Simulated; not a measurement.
# Cd vacancy plus Te vacancy in CdTe: levels by LDA and G0W0, part 2 of 2

Aim: see whether Cd vacancy plus Te vacancy in CdTe puts levels into the gap, and how many-body corrections move them.

LDA, HSE06 and G0W0 in a supercell, plane waves, PAW. Known limits of the many-body steps: not at the basis limit; no spin-orbit coupling; coarse k mesh.

So far. Step 3 (The perfect supercell: G0W0): The gap on the mesh goes from 0.61 eV to 1.29 eV, a correction of +0.68 eV. Between the two edge states, bare exchange in place of the xc potential would open the gap by 5.81 eV, and correlation takes back 5.13 eV. Step 4 (The perfect supercell: HSE06): The gap stands +1.14 eV against LDA.

The database entry behind the starting cell differs from later determinations by our own check (an axis about 1.1 % short against later determinations), so it need not match the best structure at ambient conditions.

## Step 6: The defect cell: LDA

Level of this step: DFT, LDA, plane waves, PAW.

input.yaml

```yaml
crystal:
  lattice:
    - [-6.41, 6.41, -6.41]
    - [6.41, 6.41, 6.41]
    - [6.41, -6.41, -6.41]
  atoms:
    - { symbol: Cd, position: [0.3130158889, 0.5583274299, 0.3130158889] }
    - { symbol: Cd, position: [0.4993363446, 0.0054113757, 0.4993363446] }
    - { symbol: Cd, position: [0.7454218949, 0.5103177312, 0.7454218949] }
    - { symbol: Cd, position: [0.6869841111, 0.245311541, 0.0] }
    - { symbol: Cd, position: [0.0, 0.7648958362, 0.2545781051] }
    - { symbol: Cd, position: [0.2362638796, 0.2254333109, 0.4856771751] }
    - { symbol: Cd, position: [0.5143228249, 0.7397561358, 0.7505867045] }
    - { symbol: Cd, position: [0.5006636554, 0.5060750311, 0.0] }
    - { symbol: Cd, position: [0.7637361204, -0.0108305687, 0.2494132955] }
    - { symbol: Cd, position: [0.0, 0.5060750311, 0.5006636554] }
    - { symbol: Cd, position: [0.2494132955, -0.0108305687, 0.7637361204] }
    - { symbol: Cd, position: [0.2545781051, 0.7648958362, 0.0] }
    - { symbol: Cd, position: [0.4856771751, 0.2254333109, 0.2362638796] }
    - { symbol: Cd, position: [0.7505867045, 0.7397561358, 0.5143228249] }
    - { symbol: Cd, position: [0.0, 0.245311541, 0.6869841111] }
    - { symbol: Te, position: [0.2476242043, 0.7517917724, 0.2476242043] }
    - { symbol: Te, position: [0.5004152252, 0.253423382, 0.5004152252] }
    - { symbol: Te, position: [0.7817962838, 0.7787733036, 0.7817962838] }
    - { symbol: Te, position: [0.7523757957, 0.5041675681, 0.0] }
    - { symbol: Te, position: [0.0, -0.0030229802, 0.2182037162] }
    - { symbol: Te, position: [0.2491012303, 0.492296371, 0.5066044111] }
    - { symbol: Te, position: [0.4933955889, -0.0143080402, 0.7424968192] }
    - { symbol: Te, position: [0.4995847748, 0.7530081568, 0.0] }
    - { symbol: Te, position: [0.7508987697, 0.2431951406, 0.2575031808] }
    - { symbol: Te, position: [0.0, 0.7530081568, 0.4995847748] }
    - { symbol: Te, position: [0.2575031808, 0.2431951406, 0.7508987697] }
    - { symbol: Te, position: [0.2182037162, -0.0030229802, 0.0] }
    - { symbol: Te, position: [0.5066044111, 0.492296371, 0.2491012303] }
    - { symbol: Te, position: [0.7424968192, -0.0143080402, 0.4933955889] }
    - { symbol: Te, position: [0.0, 0.5041675681, 0.7523757957] }
kpoints:
  mp_grid: { grid: [2, 2, 2] }
hamiltonian:
  xc: lda
scf:
  occupations: { method: fixed }
  n_extra_bands: 11
output:
  eigenvalues: true
  band_densities:
    - { bands: [v5, v5] }
    - { bands: [v4, v4] }
    - { bands: [v3, v3] }
    - { bands: [v2, v2] }
    - { bands: [v1, v1] }
    - { bands: [c1, c1] }
    - { bands: [c2, c2] }
    - { bands: [c3, c3] }
    - { bands: [c4, c4] }
    - { bands: [c5, c5] }
  volumetric_format: npy
```

The run is started by

```
dft run input.yaml --threads 3 --pin off --max-ram 92160MiB --backend cuda --events-out ev --progress --plain --runs-dir out --devices 1 --max-vram 13GiB  # rebuilt from the run's record
```

Numbers of over 12 decimals in the logs are rounded to 6 here.

What it wrote:

```text
[...]
GPUs: using 1 of 1 available (devices: 1).
[...]
concurrent solve slots: 2 of 3 are kept, ahead of what memory takes: no pass of the eigensolver takes more rounds on 2
[...]
GPU FFT provider: cuFFT
GPU libraries: cuBLAS 13.8.2, cuFFT 12.4.0, cuSOLVER 12.3.4
Crystal: 30 atoms, lattice volume = 1053.499 Å³
Basis set: ecut = 420 eV, 20785 PW (Γ)
Bands: 281, of which v1, the nominal top of the filled ones, is band 270 counted from 1 (269 counted from 0)
Symmetry: 6 space group operations
[...]
k-points: 4 of 8
[...]
GPU buffer pool allocated for 421875 grid points (all kernels)
[...]
SCF iter   1: F=—  HF=-224185.114449 eV  |F-HF|=—  |Δ(HF+E_count)|=         —  Δρ=6.41e-3  dr2=3.62e-1  ethr=1.77e-3  ⟨swp⟩=4.8  Hψ=3655  notcnv=0  defer=28
[...]
SCF iter   9: F=-224185.008666 eV  HF=-224185.008666 eV  |F-HF|=7.80e-8  |Δ(HF+E_count)|=   5.40e-7  Δρ=2.83e-6  dr2=9.79e-8  ethr=1.85e-11  ⟨swp⟩=8.2  Hψ=5068  notcnv=0
SCF 1 converged in 9 iterations: F = -224185.008666 eV  dr2 = 9.79e-8
[...]
SCF converged after 9 iterations
Free energy (F): -224185.008666 eV
[...]
Internal energy: -224185.008666 eV  (E = F + TS)
E sigma→0 (E₀):  -224185.008666 eV
Fermi energy:    6.846055 eV
[...]
--- Band table (eV) ---
  k-point 0: bands = [... 266 lower, 6.3003, 6.7031, 6.8461, 6.8461, 7.5113, 8.5016, 9.2161, 9.2161, ... 7 higher]
  k-point 1: bands = [... 266 lower, 6.0872, 6.2787, 6.4922, 6.6678, 8.8379, 8.8823, 8.9838, 9.0747, ... 7 higher]
  k-point 2: bands = [... 266 lower, 5.9939, 6.3039, 6.4199, 6.8356, 8.7873, 8.8864, 9.0091, 9.1404, ... 7 higher]
  k-point 3: bands = [... 266 lower, 6.1254, 6.1281, 6.3545, 6.3545, 8.3935, 8.4837, 8.4837, 8.6638, ... 7 higher]
--- Band densities, each state counted as filled ---
  window                                       electrons  max residual (eV)  cut levels
  bands: [v5, v5]                               2.000000             5.3e-6           2
  bands: [v4, v4]                               2.000000             8.7e-6           2
  bands: [v3, v3]                               2.000000             5.9e-6           0
  bands: [v2, v2]                               2.000000             6.7e-6           2
  bands: [v1, v1]                               2.000000             5.3e-6           2
  bands: [c1, c1]                               2.000000             2.0e-6           0
  bands: [c2, c2]                               2.000000             1.7e-6           1
  bands: [c3, c3]                               2.000000             1.1e-6           2
  bands: [c4, c4]                               2.000000             2.6e-6           1
  bands: [c5, c5]                               2.000000             2.6e-6           1
```

Run time: 14 s. Hardware: 1 × NVIDIA H100 80GB HBM3 (shared by 6 runs) with 3 threads of AMD EPYC 7R13 (Zen 3), shared host; peak memory 1.5 GiB; 12 s of CPU time.

Reading the cycles: dr2 is the Hartree energy of the density residual (eV), the measure of convergence; HF is the Harris–Foulkes estimate of the energy, which meets the free energy F at convergence.

This step gave:

```
highest filled to lowest empty level : 0.6653 eV
highest filled level at              : k = Γ
lowest empty level at                : k = Γ
least direct gap                     : 0.6653 eV
```

Levels on the run's own zero; densities are means over the k mesh. Frontier bands, by row:

```csv
band,lowest (eV),highest (eV),share of its density within 3 A of the centre,share of the cell's volume,participation ratio
v5,5.969,6.3,0.0958,0.1074,0.3337
v4,5.994,6.3,0.1183,0.1074,0.3085
v3,6.128,6.703,0.1963,0.1074,0.1872
v2,6.354,6.846,0.1415,0.1074,0.272
v1,6.354,6.846,0.1177,0.1074,0.2706
c1,7.511,8.838,0.0762,0.1074,0.4631
c2,8.484,8.886,0.0742,0.1074,0.4903
c3,8.484,9.216,0.1066,0.1074,0.4673
c4,8.664,9.216,0.094,0.1074,0.5418
c5,9.236,9.359,0.0581,0.1074,0.5521
```

Band density in the bc plane at fractional x = 0.000, through the centre, with atoms of Cd and Te within 0.45 Å of it.

Ten steps, logarithmic in the rise over the least value, from '0' (0.00 × 1e-2 Å⁻³) to '9' (1.77 × 1e-2 Å⁻³), each cell a mean:
```
1000000000000000000000000011221
2100000000000001111100001234443
2100000000001123333210012344443
2100000001122345544321012344433
1000001112234555544320012233321
0000012112235556654420001111110
0000123564134556555321000111100
0001236774134455554321111232210
0001224410123444443221124554321
0011110000011222233333346776421
0111111000000013543454356776421
1222221100001257864566676775311
3333332100011257645676665653112
4555432100012344455666544321234
6776542100112344444455432223456
8887642000111222222222111245678
9987642100011111000113455446789
8777642100000000001245689747898
8788642100000000012344677557877
8997531000000000123343222357888
9986421000000000112332101357899
8753210000000000011211001346788
4321000000000000000000000124555
0000000000000000000000000000111
```
Columns run along b (11.1 Å), rows up along c (11.1 Å). Atoms in or near the plane, at fractional coordinates: Cd at (0.76, 0.25), Cd at (0.51, 0.50), Cd at (0.25, 0.69), Te at (0.00, 0.22), Te at (0.75, 0.50), Te at (0.50, 0.75).

Band density in the bc plane at fractional x = 0.000, through the centre, with atoms of Cd and Te within 0.45 Å of it.

Ten steps, logarithmic in the rise over the least value, from '_' (0.00 × 1e-2 Å⁻³) to '@' (2.35 × 1e-2 Å⁻³), each cell a mean:
```
::......________________________________________....::::::::::
--::....__________________......::::::::........::::----------
--::..________________..::::--==++++++==--::....::----======--
::....____________..::--==++******##**++==::....::::----------
..______________..::--==****##******##**==::......::::::::::::
__________....__....--++**##********##**==::______............
______..::::--==**++--++**********####++--..______..........__
__....::--==++****++--++******######**==::......::::::::::..__
......::--==----::::--==++****##**++==--::::::----======--::..
......::::::..____..::--==++++====--------======++****++==--..
............________..::--====++++==--==++**++==++####**==--..
..............______..::--++**####**--++####++++++**##**==::..
::::::::::::..____....--====++****++==**####++==++****==--::..
--======--::....__..::--======++====++**####++====++==--------
++****++==--::......::----========--==++++++====------====++++
########++==::......::::------::::::::--------::::--++****####
%%%%%%%%**++--........::::::....__....::--==++**++++++##%%@@@@
####@@@@##++--............________..::--++**##%%@@%%++%%@@@@%%
##%%@@@@##++--....________________..--==++++++##%%**##@@@@%%##
%%@@@@%%**==::..________________..::----==--::----++##@@@@%%##
@@@@%%**++--..____________________..::::::....::--++**%%%%@@@@
####++==::..__________________________....____..::==++**####%%
====--::..______________________________________..::--====++++
::......__________________________________________..........::
```
Columns run along b (11.1 Å), rows up along c (11.1 Å). Atoms in or near the plane, at fractional coordinates: Cd at (0.76, 0.25), Cd at (0.51, 0.50), Cd at (0.25, 0.69), Te at (0.00, 0.22), Te at (0.75, 0.50), Te at (0.50, 0.75).

The triplet lies +1.67 eV from this closed shell.

## Step 7: The defect cell: G0W0, 2×2×2 mesh, 1253 empty bands, screening to 98 eV

This step: G0W0 on LDA, plane waves, PAW.

input.yaml, as its differences from that of step 6:

```diff
@@ -42,16 +42,6 @@
   occupations: { method: fixed }
-  n_extra_bands: 11
-output:
-  eigenvalues: true
-  band_densities:
-    - { bands: [v5, v5] }
-    - { bands: [v4, v4] }
-    - { bands: [v3, v3] }
-    - { bands: [v2, v2] }
-    - { bands: [v1, v1] }
-    - { bands: [c1, c1] }
-    - { bands: [c2, c2] }
-    - { bands: [c3, c3] }
-    - { bands: [c4, c4] }
-    - { bands: [c5, c5] }
-  volumetric_format: npy
+gw:
+  n_empty_bands: 1253
+  ecut_chi: 98.0
+  qp_bands: [v5, c5]
+  screening: { model: contour_deformation }
```

What it wrote:

```text
GPUs: using 1 of 1 available (devices: 1).
[...]
GPU FFT provider: cuFFT
GPU libraries: cuBLAS 13.8.2, cuFFT 12.4.0, cuSOLVER 12.3.4
Crystal: 30 atoms, lattice volume = 1053.499 Å³
Basis set: ecut = 420 eV, 20785 PW (Γ)
Bands: 324, of which v1, the nominal top of the filled ones, is band 270 counted from 1 (269 counted from 0)
Symmetry: 6 space group operations
[...]
k-points: 4 of 8
[...]
GPU buffer pool allocated for 421875 grid points (all kernels)
[...]
SCF iter   1: F=—  HF=-224185.124875 eV  |F-HF|=—  |Δ(HF+E_count)|=         —  Δρ=6.42e-3  dr2=3.62e-1  ethr=1.77e-3  ⟨swp⟩=5.0  Hψ=3822  notcnv=0  defer=205
[...]
SCF iter   9: F=-224185.008666 eV  HF=-224185.008666 eV  |F-HF|=2.03e-8  |Δ(HF+E_count)|=   6.71e-7  Δρ=2.03e-6  dr2=4.82e-8  ethr=1.85e-11  ⟨swp⟩=12.8  Hψ=6714  notcnv=0
SCF 1 converged in 9 iterations: F = -224185.008666 eV  dr2 = 4.82e-8
[...]
G₀W₀ screening: q 1/4
[... further progress lines ...]
[...]
SCF converged after 9 iterations
Free energy (F): -224185.008666 eV
[...]
Internal energy: -224185.008666 eV  (E = F + TS)
E sigma→0 (E₀):  -224185.008666 eV
Fermi energy:    6.846059 eV
[...]
--- Band table (eV) ---
  k-point 0: bands = [... 266 lower, 6.3003, 6.7031, 6.8461, 6.8461, 7.5113, 8.5016, 9.2161, 9.2161, ... 50 higher]
  k-point 1: bands = [... 266 lower, 6.0872, 6.2787, 6.4922, 6.6678, 8.8379, 8.8823, 8.9838, 9.0747, ... 50 higher]
  k-point 2: bands = [... 266 lower, 5.9939, 6.3039, 6.4199, 6.8356, 8.7873, 8.8864, 9.0091, 9.1404, ... 50 higher]
  k-point 3: bands = [... 266 lower, 6.1254, 6.1281, 6.3545, 6.3545, 8.3935, 8.4837, 8.4837, 8.6638, ... 50 higher]
[...]
0   266      6.3003   -16.5637     1.6693   -14.7646  0.7192     6.1693     6.1704  root
     0   267      6.3003   -16.5637     1.6693   -14.7646  0.7192     6.1693     6.1704  root
     0   268      6.7031   -17.6778     1.5203   -16.1002  0.7301     6.6456     6.6458  root
     0   269      6.8461   -17.2614     1.4716   -15.7279  0.7277     6.7840     6.7842  root
     0   270      6.8461   -17.2614     1.4716   -15.7279  0.7277     6.7840     6.7842  root
     0   271      7.5113    -9.5456    -3.3816   -13.5231  0.7524     8.1691     8.1073  root
     0   272      8.5016    -5.8110    -3.4001    -9.5475  0.7553     8.8480     8.8381  root
     0   273      9.2161    -8.3520    -3.7134   -12.6201  0.7411     9.8162     9.7708  root
     0   274      9.2161    -8.3520    -3.7134   -12.6201  0.7411     9.8162     9.7708  root
     0   275      9.3413    -7.4914    -3.6115   -11.5849  0.7481     9.8506     9.8234  root
     1   266      6.0308   -16.6414     1.6769   -14.8435  0.7224     5.9089     5.9099  root
     1   267      6.0872   -16.4081     1.6260   -14.6614  0.7214     5.9655     5.9665  root
     1   268      6.2787   -16.0963     1.6739   -14.2817  0.7143     6.1366     6.1380  root
     1   269      6.4922   -16.5060     1.5284   -14.8794  0.7224     6.3934     6.3940  root
[...]
3   271      8.3935    -7.3216    -3.5023   -11.3220  0.7528     8.9217     8.8915  root
     3   272      8.4837    -8.8458    -3.6087   -13.0432  0.7485     9.1309     9.0723  root
     3   273      8.4837    -8.8458    -3.6087   -13.0432  0.7485     9.1309     9.0723  root
     3   274      8.6638    -8.7824    -3.6465   -13.0164  0.7487     9.3092     9.2512  root
     3   275      9.3587    -9.2520    -3.7833   -13.6418  0.7356    10.0351     9.9652  root
```

Elapsed: 81 s, on 1 × NVIDIA H100 80GB HBM3 (shared by 6 runs) with 3 threads; peak memory 6.3 GiB; 2.1 min of CPU time.

Numbers from this step:

```yaml
bands_summed: 1523
rpa_eps_infinity_on_this_mesh_eigenvalues: 13.45, 16.50, 16.50
plane_waves_in_the_screening_matrix: 2315
q_points_in_the_mesh: 8
g0w0_highest_filled_to_lowest_empty_level: 1.323 eV
k_of_the_highest_filled_level: 0, 0, 0
k_of_the_lowest_empty_level: 0, 0, 0
the_same_at_the_start: 0.6653 eV
z_of_the_highest_filled_level: 0.7277
z_of_the_lowest_empty_level: 0.7524
least_direct_g0w0_gap_on_the_computed_points: 1.323 eV
```

The gap on the mesh goes from 0.67 eV to 1.32 eV, a correction of +0.66 eV. Between the two edge states, bare exchange in place of the xc potential would open the gap by 5.51 eV, and correlation takes back 4.85 eV.

## Step 8: The defect cell: HSE06

This step: DFT, HSE06, plane waves, PAW.

input.yaml, as its differences from that of step 7:

```diff
@@ -39,9 +39,7 @@
 hamiltonian:
-  xc: lda
+  xc: hse06
 scf:
   occupations: { method: fixed }
-gw:
-  n_empty_bands: 1253
-  ecut_chi: 98.0
-  qp_bands: [v5, c5]
-  screening: { model: contour_deformation }
+  n_extra_bands: 7
+output:
+  eigenvalues: true
```

What it wrote:

```text
[...]
GPUs: using 1 of 1 available (devices: 1).
[...]
GPU FFT provider: cuFFT
GPU libraries: cuBLAS 13.8.2, cuFFT 12.4.0, cuSOLVER 12.3.4
Crystal: 30 atoms, lattice volume = 1053.499 Å³
Basis set: ecut = 420 eV, 20785 PW (Γ)
Bands: 277, of which v1, the nominal top of the filled ones, is band 270 counted from 1 (269 counted from 0)
Symmetry: 6 space group operations
[...]
k-points: 4 of 8
[...]
GPU buffer pool allocated for 421875 grid points (all kernels)
[...]
SCF iter   1: F=—  HF=-228527.510326 eV  |F-HF|=—  |Δ(HF+E_count)|=         —  Δρ=1.74e-3  dr2=9.80e-2  ethr=1.77e-3  ⟨swp⟩=9.8  Hψ=4489  notcnv=0
[...]
SCF iter   6: F=-228527.499263 eV  HF=-228527.499244 eV  |F-HF|=1.86e-5  |Δ(HF+E_count)|=   6.05e-5  Δρ=3.19e-5  dr2=1.05e-5  ethr=2.93e-8  ⟨swp⟩=4.0  Hψ=2658  notcnv=0
SCF 1 stopped early in 6 iterations: F = -228527.499263 eV  dr2 = 1.05e-5
[...]
GPU FFT provider: cuFFT
[...]
Frozen-core exchange: fock
SCF iter   1: F=—  HF=-228652.206279 eV  |F-HF|=—  |Δ(HF+E_count)|=         —  Δρ=5.24e-5  dr2=4.72e-5  ethr=1.24e-6  ⟨swp⟩=4.2  Hψ=2523  notcnv=0
[...]
SCF iter   5: F=-228652.206281 eV  HF=-228652.206281 eV  |F-HF|=7.67e-8  |Δ(HF+E_count)|=   5.26e-7  Δρ=1.68e-6  dr2=9.73e-8  ethr=8.15e-12 (applied; sched 6.16e-12)  ⟨swp⟩=6.0  Hψ=3289  notcnv=0  defer=28
SCF 3 converged in 5 iterations: F = -228652.206281 eV  dr2 = 9.73e-8
[...]
Free energy (F): -228652.206285 eV
Frozen-core exchange: fock
[...]
Internal energy: -228652.206285 eV  (E = F + TS)
E sigma→0 (E₀):  -228652.206285 eV
Fermi energy:    6.728459 eV
[...]
--- Band table (eV) ---
  k-point 0: bands = [... 266 lower, 6.1317, 6.5408, 6.7285, 6.7285, 8.3859, 9.1169, 9.9589, 9.9589, ... 3 higher]
  k-point 1: bands = [... 266 lower, 5.9272, 6.1476, 6.3808, 6.5037, 9.6264, 9.6509, 9.7245, 9.8124, ... 3 higher]
  k-point 2: bands = [... 266 lower, 5.8060, 6.1849, 6.2562, 6.7183, 9.5681, 9.6454, 9.7089, 9.9440, ... 3 higher]
  k-point 3: bands = [... 266 lower, 5.9456, 5.9463, 6.2233, 6.2233, 9.1568, 9.3039, 9.3039, 9.4832, ... 3 higher]
```

It took 53 s on 1 × NVIDIA H100 80GB HBM3 (shared by 6 runs) with 3 threads; peak memory 3.2 GiB; 55 s of CPU time.

Numbers from this step:

| Property | Result |
| --- | --- |
| highest filled to lowest empty level | 1.657 eV |
| highest filled level at | k = Γ |
| lowest empty level at | k = Γ |
| least direct gap | 1.657 eV |
| exact-exchange fraction | 0.25 |

The gap stands +0.99 eV against LDA.

## Step 9: Levels and corrections

Bands near the gap of the defect cell: share of density within 3 Å of the centre, width over the mesh, and mean G0W0 correction less that of v1. Within a degenerate set only the sum of the shares has meaning.

```csv
band,share near centre,LDA width (eV),mean correction (eV),Z
v5,0.10,0.33,−0.04,0.72
v4,0.12,0.31,−0.05,0.72
v3,0.20,0.58,−0.03,0.72
v2,0.14,0.49,−0.01,0.72
v1,0.12,0.49,+0.00,0.73
c1,0.08,1.33,+0.65,0.75
c2,0.07,0.40,+0.61,0.75
c3,0.11,0.73,+0.61,0.75
c4,0.09,0.55,+0.62,0.74
c5,0.06,0.12,+0.62,0.74
```

```csv
level,"gap, perfect (eV)","highest filled to lowest empty, defect cell (eV)"
LDA,0.61,0.67
HSE06,1.75,1.66
G0W0,1.29,1.32
```

## Step 10: What came out

| Item | Value |
| --- | --- |
| LDA, defect cell | 0.67 eV |
| HSE06, defect cell | 1.66 eV |
| G0W0, defect cell | 1.32 eV |
| G0W0, perfect cell | 1.29 eV |
| supercell | 30 atoms, 2×2×2 mesh |
| known limits | not at the basis limit; no spin-orbit coupling; coarse k mesh |

In words: No band shown gathers strongly near the centre, so the defect puts no clear level into the gap. G0W0 opens the host gap by +0.68 eV and the separation of highest filled and lowest empty level in the defect cell by +0.66 eV. Levels are vertical, at one geometry; charge transition levels would need relaxation in each state. The 2×2×2 mesh is coarse for this cell (its supercell is 22 Å along the shortest edge). The RPA ε∞ on it, from the LDA start, is 13.45 and 16.50; such meshes misread the long-range screening, most where the gap is narrow. The many-body steps are scalar-relativistic: spin-orbit coupling is not in them.

[Paths, hosts, dates, memory and timing lines, banners, echoed tables and standing remarks are left out of the program output.]

[Logs are printed without paths, hosts, clocks, repeated set-up lines and the standing remarks that a program may print on its own settings, such as how far it seeks lower states.]

[Runs of the session that timed out or met a known fault of the program may be left out.]

[Cells called generated may have been cut or substituted from an entry of the Crystallography Open Database or the Materials Project.]

[Hosts, paths, dates, database ids (printed as entryN), source tags and the programs' standing remarks are cut or masked in the printed files.]
